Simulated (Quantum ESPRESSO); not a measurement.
# SrCl2 (Fm-3m): functionals and potentials for phonons, part 3 of 4

How much do the vibrations of SrCl2 (Fm-3m) move from one level of theory to another?

Quantum ESPRESSO 7.5; DFT LDA, scalar-relativistic, plane waves, PseudoDojo norm-conserving pseudopotentials.

So far, mean static dielectric tensor (ions relaxed, fixed cell): step 6 (modes with the sum rule) 7.23.

## Step 8: Relaxation, PBE, PseudoDojo NC

Each level has its own equilibrium cell, and frequencies belong to that cell.

The potential files change with the level, under the same file names as before.

This step: DFT PBE, scalar-relativistic, plane waves, PseudoDojo norm-conserving pseudopotentials (Quantum ESPRESSO 7.5).

The input, relax.in:

```
 &control
    calculation='vc-relax',
    prefix='x',
    outdir='./tmp',
    pseudo_dir='./pseudo',
    tprnfor=.true.,
    tstress=.true.,
    forc_conv_thr=2.0d-05,
    etot_conv_thr=1.0d-07,
    nstep=40,
 /
 &system
    ibrav=0,
    nat=3,
    ntyp=2,
    ecutwfc=82,
    occupations='fixed',
    nbnd=14,
 /
 &electrons
    conv_thr=1.0d-11,
    mixing_beta=0.7,
    electron_maxstep=100,
 /
 &ions
 /
 &cell
    press_conv_thr=0.2,
 /
ATOMIC_SPECIES
 Sr     87.6200  Sr.upf
 Cl     35.4500  Cl.upf
CELL_PARAMETERS angstrom
     0.000000000    3.399443872    3.399443872
     3.399443872    0.000000000    3.399443872
     3.399443872    3.399443872    0.000000000
ATOMIC_POSITIONS crystal
 Sr     0.000000000   0.000000000   0.000000000
 Cl     0.250000000   0.250000000   0.250000000
 Cl     0.750000000   0.750000000   0.750000000
K_POINTS automatic
 6 6 6 0 0 0
```

Launch:

```
$ OMP_NUM_THREADS=1 mpirun -n 4 pw.x -nk 4 -in relax.in > relax.out
```

Output:

```text
[banners, grids, parts of the stress and lines that vanish by symmetry left out]
[banner, memory and clock lines left out]
Program PWSCF v.7.5

[...]
kinetic-energy cutoff     =      82.0000  Ry
     charge density cutoff     =     328.0000  Ry
     scf convergence threshold =      1.0E-11
[...]
energy convergence thresh.=      1.0E-07
     force convergence thresh. =      2.0E-05
     press convergence thresh. =      2.0E-01
     Exchange-correlation= PBE
                           (   1   4   3   4   0   0   0)
[...]
48 Sym. Ops., with inversion, found
[...]
number of k points=    16
[...]
End of self-consistent calculation
[...]
highest occupied, lowest unoccupied level (ev):     3.9178    9.3821
!    total energy              =    -134.60641552 Ry
[...]
convergence has been achieved in  10 iterations
[...]
press convergence thresh. =      2.0E-01
     Exchange-correlation= PBE
                           (   1   4   3   4   0   0   0)
[...]
48 Sym. Ops., with inversion, found
[...]
number of k points=    16
[...]
c_bands:  1 eigenvalues not converged
     c_bands:  2 eigenvalues not converged
     c_bands:  1 eigenvalues not converged
[...]
End of self-consistent calculation
[...]
highest occupied, lowest unoccupied level (ev):     2.8917    8.1301
!    total energy              =    -134.61443071 Ry
[...]
convergence has been achieved in  11 iterations
[...]
atom    1 type  1   force =     0.00000000   -0.00000000    0.00000000
     atom    2 type  2   force =    -0.00000000    0.00000000   -0.00000000
     atom    3 type  2   force =     0.00000000   -0.00000000    0.00000000
     Total force =     0.000000     Total SCF correction =     0.000000
[...]
total   stress  (Ry/bohr**3)                   (kbar)     P=       -0.01
[...]
XML data file, charge density, pseudopotentials, collected wavefunctions
```

It took 72 s on 4 MPI ranks of Intel Xeon at 2.70GHz, shared host.

Step by step:

```
step  energy less that of the first step (eV)  largest force (eV/Å)  pressure (GPa)  volume (Å³)
   1                                   0.0000                0.0000            4.44        78.57
   2                                  -0.0432                0.0000            3.31        80.36
   3                                  -0.0775                0.0000            2.19        82.37
   4                                  -0.1049                0.0000            0.73        85.43
   5                                  -0.1089                0.0000            0.07        87.05
   6                                  -0.1089                0.0000            0.00        87.21
   7                                  -0.1089                0.0000            0.00        87.21
   8                                  -0.1091                0.0000            0.00        87.21
```

```
conventional cell, symmetrised  before  after   change
                         a (Å)   6.799  7.040   +3.5 %
                         b (Å)   6.799  7.040   +3.5 %
                         c (Å)   6.799  7.040   +3.5 %
              volume (Å³/atom)   26.19  29.07  +11.0 %
```

The relaxed structure:

```cif
data_structure
_symmetry_space_group_name_H-M 'P 1'
_symmetry_Int_Tables_number 1
_cell_length_a 4.9778
_cell_length_b 4.9778
_cell_length_c 4.9778
_cell_angle_alpha 60.000
_cell_angle_beta 60.000
_cell_angle_gamma 60.000
_cell_volume 87.21
loop_
_atom_site_label
_atom_site_type_symbol
_atom_site_fract_x
_atom_site_fract_y
_atom_site_fract_z
_atom_site_occupancy
Sr1 Sr 0.00000 0.00000 0.00000 1
Cl2 Cl 0.25000 0.25000 0.25000 1
Cl3 Cl 0.75000 0.75000 0.75000 1
```

Read from the output:

* volume per atom: 29.07 Å³
* pressure: -0.001 GPa
* gap on the k-mesh: 5.238 eV

The volume changes by +11.0 % from the cell with which this run began.

## Step 9: Ground state, PBE, PseudoDojo NC

The input, scf.in:

```
 &control
    calculation='scf',
    prefix='x',
    outdir='./tmp',
    pseudo_dir='./pseudo',
    tprnfor=.true.,
    tstress=.true.,
 /
 &system
    ibrav=0,
    nat=3,
    ntyp=2,
    ecutwfc=68.0,
    occupations='fixed',
    nbnd=14,
 /
 &electrons
    conv_thr=1.0d-12,
    mixing_beta=0.7,
    electron_maxstep=100,
 /
ATOMIC_SPECIES
 Sr     87.6200  Sr.upf
 Cl     35.4500  Cl.upf
CELL_PARAMETERS angstrom
     0.000000000    3.519811289    3.519811289
     3.519811289    0.000000000    3.519811289
     3.519811289    3.519811289    0.000000000
ATOMIC_POSITIONS crystal
 Sr     0.000000000   0.000000000   0.000000000
 Cl     0.250000000   0.250000000   0.250000000
 Cl     0.750000000   0.750000000   0.750000000
K_POINTS automatic
 6 6 6 0 0 0
```

Launch:

```
$ OMP_NUM_THREADS=1 mpirun -n 4 pw.x -nk 4 -in scf.in > scf.out
```

Output:

```text
[banners, grids, parts of the stress and lines that vanish by symmetry left out]
[banner, memory and clock lines left out]
Program PWSCF v.7.5

[...]
kinetic-energy cutoff     =      68.0000  Ry
     charge density cutoff     =     272.0000  Ry
     scf convergence threshold =      1.0E-12
[...]
Exchange-correlation= PBE
                           (   1   4   3   4   0   0   0)
[...]
48 Sym. Ops., with inversion, found
[...]
number of k points=    16
[...]
End of self-consistent calculation
[...]
highest occupied, lowest unoccupied level (ev):     2.8917    8.1301
!    total energy              =    -134.61440788 Ry
[...]
convergence has been achieved in  10 iterations
[...]
atom    1 type  1   force =    -0.00000000    0.00000000   -0.00000000
     atom    2 type  2   force =     0.00000000   -0.00000000    0.00000000
     atom    3 type  2   force =    -0.00000000    0.00000000   -0.00000000
     Total force =     0.000000     Total SCF correction =     0.000000
[...]
total   stress  (Ry/bohr**3)                   (kbar)     P=       -0.02
[...]
XML data file, charge density, pseudopotentials, collected wavefunctions
```

Run time: 13 s. Hardware: 4 MPI ranks; 51 s of CPU time.

This step gave:

| Property | Result |
| --- | --- |
| pressure | -0.002 GPa |

## Step 10: Zone-centre response, PBE, PseudoDojo NC

It starts from a fresh copy of the ground state of step 9.

The input, ph.in:

```
phonons
 &inputph
    prefix='x',
    outdir='./tmp',
    fildyn='g.dyn',
    tr2_ph=1.0d-18,
    epsil=.true.,
 /
0.000000000000 0.000000000000 0.000000000000
```

Launch:

```
$ OMP_NUM_THREADS=1 mpirun -n 4 ph.x -nk 4 -in ph.in > ph.out
```

Output:

```text
[banners, grids, parts of the stress and lines that vanish by symmetry left out]
[banner, memory and clock lines left out]
Program PHONON v.7.5

[...]
Exchange-correlation= PBE
                           (   1   4   3   4   0   0   0)
[...]
kinetic-energy cut-off    =      68.0000  Ry
     charge density cut-off    =     272.0000  Ry
     convergence threshold     =      1.0E-18
[...]
Exchange-correlation= PBE
                           (   1   4   3   4   0   0   0)
[...]
q = (   0.0000000   0.0000000   0.0000000 )
     49 Sym.Ops. (with q -> -q+G )
     G cutoff =  609.6431  (  44543 G-vectors)     FFT grid: ( 50, 50, 50)
     number of k points=    16
[...]
Mode symmetry, O_h (m-3m)  point group:
[...]
Dielectric constant
[...]
End of electric fields calculation
          Dielectric constant in cartesian axis
          (       2.880292172       0.000000000      -0.000000000 )
[...]
Effective charges Sum: Mean:       -0.00153
[...]
Effective charges (d Force / dE) in cartesian axis with asr applied:
           atom    1  Sr    Mean Z*:        2.49753
[...]
atom    2  Cl    Mean Z*:       -1.24877
[...]
atom    3  Cl    Mean Z*:       -1.24877
[...]
q = (    0.000000000   0.000000000   0.000000000 )
[...]
freq (    1) =      -0.061233 [THz] =      -2.042502 [cm-1]
     freq (    2) =      -0.061233 [THz] =      -2.042502 [cm-1]
     freq (    3) =      -0.061233 [THz] =      -2.042502 [cm-1]
     freq (    4) =       3.773144 [THz] =     125.858539 [cm-1]
     freq (    5) =       3.773144 [THz] =     125.858539 [cm-1]
     freq (    6) =       3.773144 [THz] =     125.858539 [cm-1]
     freq (    7) =       5.127190 [THz] =     171.024660 [cm-1]
     freq (    8) =       5.127190 [THz] =     171.024660 [cm-1]
     freq (    9) =       5.127190 [THz] =     171.024660 [cm-1]
[...]
Mode symmetry, O_h (m-3m)  point group:
     freq (   1-   3) =         -2.0  [cm-1]   --> T_1u G_15  G_4- I
     freq (   4-   6) =        125.9  [cm-1]   --> T_1u G_15  G_4- I
     freq (   7-   9) =        171.0  [cm-1]   --> T_2g G_25' G_5+ R
```

The job ended after 3.6 min (4 MPI ranks).

This step gave:

```yaml
miss_of_the_charge_sum_rule: 0.001540 e
largest_acoustic_frequency_at_the_zone_centre_before_the_sum_rule: -2.04 cm⁻¹
highest_optical_zone_centre_mode_no_lo_to_term: 171.0 cm⁻¹
lowest_optical_zone_centre_mode: 125.9 cm⁻¹
mean_high_frequency_dielectric_constant: 2.880
largest_born_charge_in_size_third_of_the_trace: 2.497 e
```

Born charge (rows field, columns displacement), before the sum rule (e), principal values of the symmetric part by kind of site:

```
atom  atoms with these values    low  middle   high   mean
 Sr1                        1   2.50    2.50   2.50   2.50
 Cl2                        2  -1.25   -1.25  -1.25  -1.25
```

In full for Cl2:

```
-1.25  0.00  0.00
 0.00 -1.25  0.00
 0.00  0.00 -1.25
```

The acoustic modes at Γ come out as far as 2.0 cm⁻¹ from zero, where they should vanish, a small numerical error; the Born charges miss their sum rule by 0.0015 e, which is good.

## Step 11: Zone-centre analysis, PBE, PseudoDojo NC

The input, dynmat.in:

```
 &input
    fildyn='g.dyn',
    asr='simple',
    fileig='dynmat.eig',
    lperm=.true.,
 /
```

Launch:

```
$ dynmat.x -in dynmat.in > dynmat.out
```

Output:

```text
[banners, grids, parts of the stress and lines that vanish by symmetry left out]
[banner, memory and clock lines left out]
Program DYNMAT v.7.5

     Reading Dynamical Matrix from file g.dyn
     ...Force constants read
     ...epsilon and Z* read
     A direction for q was not specified:TO-LO splitting will be absent

     Polarizability (A^3 units)
     multiply by 0.614717 for Clausius-Mossotti correction
        13.049793    0.000000   -0.000000
         0.000000   13.049793   -0.000000
[...]
IR activities are in (D/A)^2/amu units

# mode   [cm-1]    [THz]      IR
    1     -0.00   -0.0000    0.0000
    2      0.00    0.0000    0.0000
[...]
8    171.04    5.1277    0.0000
    9    171.04    5.1277    0.0000

Electronic dielectric permittivity tensor (relative, adimensional)
[...]
... with zone-center polar mode contributions
[...]
-0.000000    8.547920   -0.000000
        -0.000000   -0.000000    8.547920

[end of the log left out, with the tail of the file of modes that dynmat.x writes under the same name]
```

Run time: 0.72 s. Hardware: 1 thread.

Numbers from this step:

```yaml
mean_static_dielectric_constant: 8.548
```

Unit eigenvectors of the mass-weighted matrix after the sum rule; no LO-TO term. Modes at Γ, with each element's share of the kinetic energy:

```
mode  frequency (cm⁻¹)  symmetry  Sr %  Cl %
   1               0.0  acoustic    55    45
   2               0.0  acoustic    55    45
   3               0.0  acoustic    55    45
   4             125.9       T1u    45    55
   5             125.9       T1u    45    55
   6             125.9       T1u    45    55
   7             171.0       T2g     0   100
   8             171.0       T2g     0   100
   9             171.0       T2g     0   100
```

Displacements in mode 4 (125.9 cm⁻¹), the largest set to 1:
```
Sr1 -0.05 -0.04  0.81
Cl2  0.06  0.05 -1.00
Cl3  0.06  0.05 -1.00
```

Displacements in mode 9 (171.0 cm⁻¹), the largest set to 1:
```
Sr1  0.00  0.00  0.00
Cl2  0.00  0.00  1.00
Cl3  0.00  0.00 -1.00
```

With PBE and PseudoDojo NC the highest optical mode lies at 171 cm⁻¹, -10.7 % from the first level, in a cell 11.0 % larger.

## Step 12: A frozen mode, PBE, PseudoDojo NC

The atoms are moved along one mode, by 0.015 Å at most in any Cartesian component, and the restoring forces give its frequency without the response code: a check of the response kernel of this functional.

The input, frozen.in:

```
 &control
    calculation='scf',
    prefix='x',
    outdir='./tmp',
    pseudo_dir='./pseudo',
    tprnfor=.true.,
 /
 &system
    ibrav=0,
    nat=3,
    ntyp=2,
    ecutwfc=68.0,
    occupations='fixed',
    nbnd=14,
 /
 &electrons
    conv_thr=1.0d-11,
    mixing_beta=0.7,
    electron_maxstep=100,
 /
ATOMIC_SPECIES
 Sr     87.6200  Sr.upf
 Cl     35.4500  Cl.upf
CELL_PARAMETERS angstrom
     0.000000000    3.519811289    3.519811289
     3.519811289    0.000000000    3.519811289
     3.519811289    3.519811289    0.000000000
ATOMIC_POSITIONS crystal
 Sr     0.000000000   0.000000000   0.000000000
 Cl     0.252130796   0.252130796   0.247869204
 Cl     0.747869204   0.747869204   0.752130796
K_POINTS automatic
 6 6 6 0 0 0
```

Launch:

```
$ OMP_NUM_THREADS=1 mpirun -n 4 pw.x -nk 4 -in frozen.in > frozen.out
```

Output:

```text
[banners, grids, parts of the stress and lines that vanish by symmetry left out]
[banner, memory and clock lines left out]
Program PWSCF v.7.5

     Message from routine setup:
     using ibrav=0 with symmetry is DISCOURAGED, use correct ibrav instead

     G-vector sticks info

     bravais-lattice index     =            0
     lattice parameter (alat)  =       9.4066  a.u.
     unit-cell volume          =     588.5519 (a.u.)^3
     number of atoms/cell      =            3
     number of atomic types    =            2
     number of electrons       =        24.00
     number of Kohn-Sham states=           14
     kinetic-energy cutoff     =      68.0000  Ry
     charge density cutoff     =     272.0000  Ry
     scf convergence threshold =      1.0E-11
     mixing beta               =       0.7000
     number of iterations used =            8  plain     mixing
     Exchange-correlation= PBE
                           (   1   4   3   4   0   0   0)

     celldm(1)=   9.406612  celldm(2)=   0.000000  celldm(3)=   0.000000
     celldm(4)=   0.000000  celldm(5)=   0.000000  celldm(6)=   0.000000

     crystal axes: (cart. coord. in units of alat)
               a(1) = (   0.000000   0.707107   0.707107 )
               a(2) = (   0.707107   0.000000   0.707107 )
               a(3) = (   0.707107   0.707107   0.000000 )

     reciprocal axes: (cart. coord. in units 2 pi/alat)
               b(1) = ( -0.707107  0.707107  0.707107 )
               b(2) = (  0.707107 -0.707107  0.707107 )
               b(3) = (  0.707107  0.707107 -0.707107 )

     PseudoPot. # 1 for Sr read from file:
     ./pseudo/Sr.upf
     Pseudo is Norm-conserving + core correction, Zval = 10.0
     Using radial grid of 1834 points,  6 beta functions with:
                l(1) =   0
                l(2) =   0
                l(3) =   1
                l(4) =   1
                l(5) =   2
                l(6) =   2

     PseudoPot. # 2 for Cl read from file:
     ./pseudo/Cl.upf
     Pseudo is Norm-conserving + core correction, Zval =  7.0
     Using radial grid of 1028 points,  6 beta functions with:
                l(1) =   0
                l(2) =   0
                l(3) =   1
                l(4) =   1
                l(5) =   2
                l(6) =   2

     atomic species   valence    mass     pseudopotential
     Sr               10.00    87.62000     Sr( 1.00)
     Cl                7.00    35.45000     Cl( 1.00)

      8 Sym. Ops., with inversion, found

   Cartesian axes

     site n.     atom                  positions (alat units)
         1        Sr     tau(   1) = (   0.0000000   0.0000000   0.0000000  )
         2        Cl     tau(   2) = (   0.3535534   0.3535534   0.3565668  )
         3        Cl     tau(   3) = (   1.0606602   1.0606602   1.0576468  )

     number of k points=    46
                       cart. coord. in units 2pi/alat
        k(    1) = (   0.0000000   0.0000000   0.0000000), wk =   0.0092593
        k(    2) = (   0.1178511   0.1178511  -0.1178511), wk =   0.0370370
        k(    3) = (   0.2357023   0.2357023  -0.2357023), wk =   0.0370370
        [... further k-points left out ...]

     Dense  grid:    44543 G-vectors     FFT dimensions: (  50,  50,  50)

     Initial potential from superposition of free atoms

     starting charge      23.9916, renormalised to      24.0000
     Starting wfcs are   13 randomized atomic wfcs +    1 random wfcs

     per-process dynamical memory:    47.3 Mb

     Self-consistent Calculation

     iteration #  1     ecut=    68.00 Ry     beta= 0.70
     Davidson diagonalization with overlap
     ethr =  1.00E-02,  avg # of iterations =  6.6

     Threshold (ethr) on eigenvalues was too large:
     Diagonalizing with lowered threshold

     Davidson diagonalization with overlap
     ethr =  4.19E-04,  avg # of iterations =  5.4

     total energy              =    -134.58507810 Ry
     estimated scf accuracy    <       0.09037434 Ry

     iteration #  2     ecut=    68.00 Ry     beta= 0.70
     Davidson diagonalization with overlap
     ethr =  3.77E-04,  avg # of iterations =  3.1

     total energy              =    -134.61054614 Ry
     estimated scf accuracy    <       0.01870950 Ry

     iteration #  3     ecut=    68.00 Ry     beta= 0.70
     Davidson diagonalization with overlap
     ethr =  7.80E-05,  avg # of iterations =  3.2

     total energy              =    -134.61419877 Ry
     estimated scf accuracy    <       0.00049524 Ry

     iteration #  4     ecut=    68.00 Ry     beta= 0.70
     Davidson diagonalization with overlap
     c_bands:  1 eigenvalues not converged
     c_bands:  1 eigenvalues not converged
     ethr =  2.06E-06,  avg # of iterations = 12.5

     total energy              =    -134.61432715 Ry
     estimated scf accuracy    <       0.00010753 Ry

     iteration #  5     ecut=    68.00 Ry     beta= 0.70
     Davidson diagonalization with overlap
     ethr =  4.48E-07,  avg # of iterations =  3.2

     total energy              =    -134.61434221 Ry
     estimated scf accuracy    <       0.00000390 Ry

     iteration #  6     ecut=    68.00 Ry     beta= 0.70
     Davidson diagonalization with overlap
     ethr =  1.63E-08,  avg # of iterations =  4.5

     total energy              =    -134.61434465 Ry
     estimated scf accuracy    <       0.00000106 Ry

     iteration #  7     ecut=    68.00 Ry     beta= 0.70
     Davidson diagonalization with overlap
     ethr =  4.43E-09,  avg # of iterations =  2.0

     total energy              =    -134.61434477 Ry
     estimated scf accuracy    <       0.00000006 Ry

     iteration #  8     ecut=    68.00 Ry     beta= 0.70
     Davidson diagonalization with overlap
     ethr =  2.41E-10,  avg # of iterations =  3.8

     total energy              =    -134.61434479 Ry
     estimated scf accuracy    <          7.0E-11 Ry

     iteration #  9     ecut=    68.00 Ry     beta= 0.70
     Davidson diagonalization with overlap
     ethr =  2.90E-13,  avg # of iterations =  6.4

     total energy              =    -134.61434479 Ry
     estimated scf accuracy    <          1.1E-10 Ry

     iteration # 10     ecut=    68.00 Ry     beta= 0.70
     Davidson diagonalization with overlap
     ethr =  2.90E-13,  avg # of iterations =  2.0

     End of self-consistent calculation

          k = 0.0000 0.0000 0.0000 (  5601 PWs)   bands (ev):

   -30.0364 -12.0149 -12.0142 -12.0135 -10.3265  -9.5320   0.8565   0.8656
     0.8769   2.5671   2.5677   2.5690   8.1297   9.0063

          k = 0.1179 0.1179-0.1179 (  5606 PWs)   bands (ev):

   -30.0357 -12.0866 -12.0174 -12.0166 -10.1969  -9.5838   0.9537   0.9624
     1.0433   2.2725   2.4264   2.4300   8.7139   9.1987

     [... levels at further k-points left out ...]

     highest occupied, lowest unoccupied level (ev):     2.8926    8.1297

!    total energy              =    -134.61434479 Ry
     estimated scf accuracy    <          5.7E-12 Ry

     The total energy is the sum of the following terms:
     one-electron contribution =     -30.40726358 Ry
     hartree contribution      =      23.76526470 Ry
     xc contribution           =     -34.82667432 Ry
     ewald contribution        =     -93.14567158 Ry

     convergence has been achieved in  10 iterations

     Forces acting on atoms (cartesian axes, Ry/au):

     atom    1 type  1   force =     0.00000000    0.00000000    0.00000000
     atom    2 type  2   force =     0.00000000   -0.00000000   -0.00222649
     atom    3 type  2   force =    -0.00000000    0.00000000    0.00222649

     Total force =     0.003149     Total SCF correction =     0.000000

     XML data file, charge density, pseudopotentials, collected wavefunctions
```

It took 21 s on 4 MPI ranks.

This step gave:

```yaml
gap_on_the_k_mesh: 5.237 eV
frequency_from_the_forces: 171.1 cm⁻¹
frequency_from_linear_response: 171 cm⁻¹
```

The forces give 171.1 cm⁻¹ against 171.0 cm⁻¹ from linear response after the sum rule.

(Part 3 of 4 ends here.)

[Host names and launcher messages were left out of these logs when they were recorded.]

[Logs are printed without paths, hosts, clocks, repeated set-up lines and the standing remarks that a program may print on its own settings, such as how far it seeks lower states.]

[Hosts, paths, dates, database ids (printed as entryN), source tags and the programs' standing remarks are cut or masked in the printed files.]
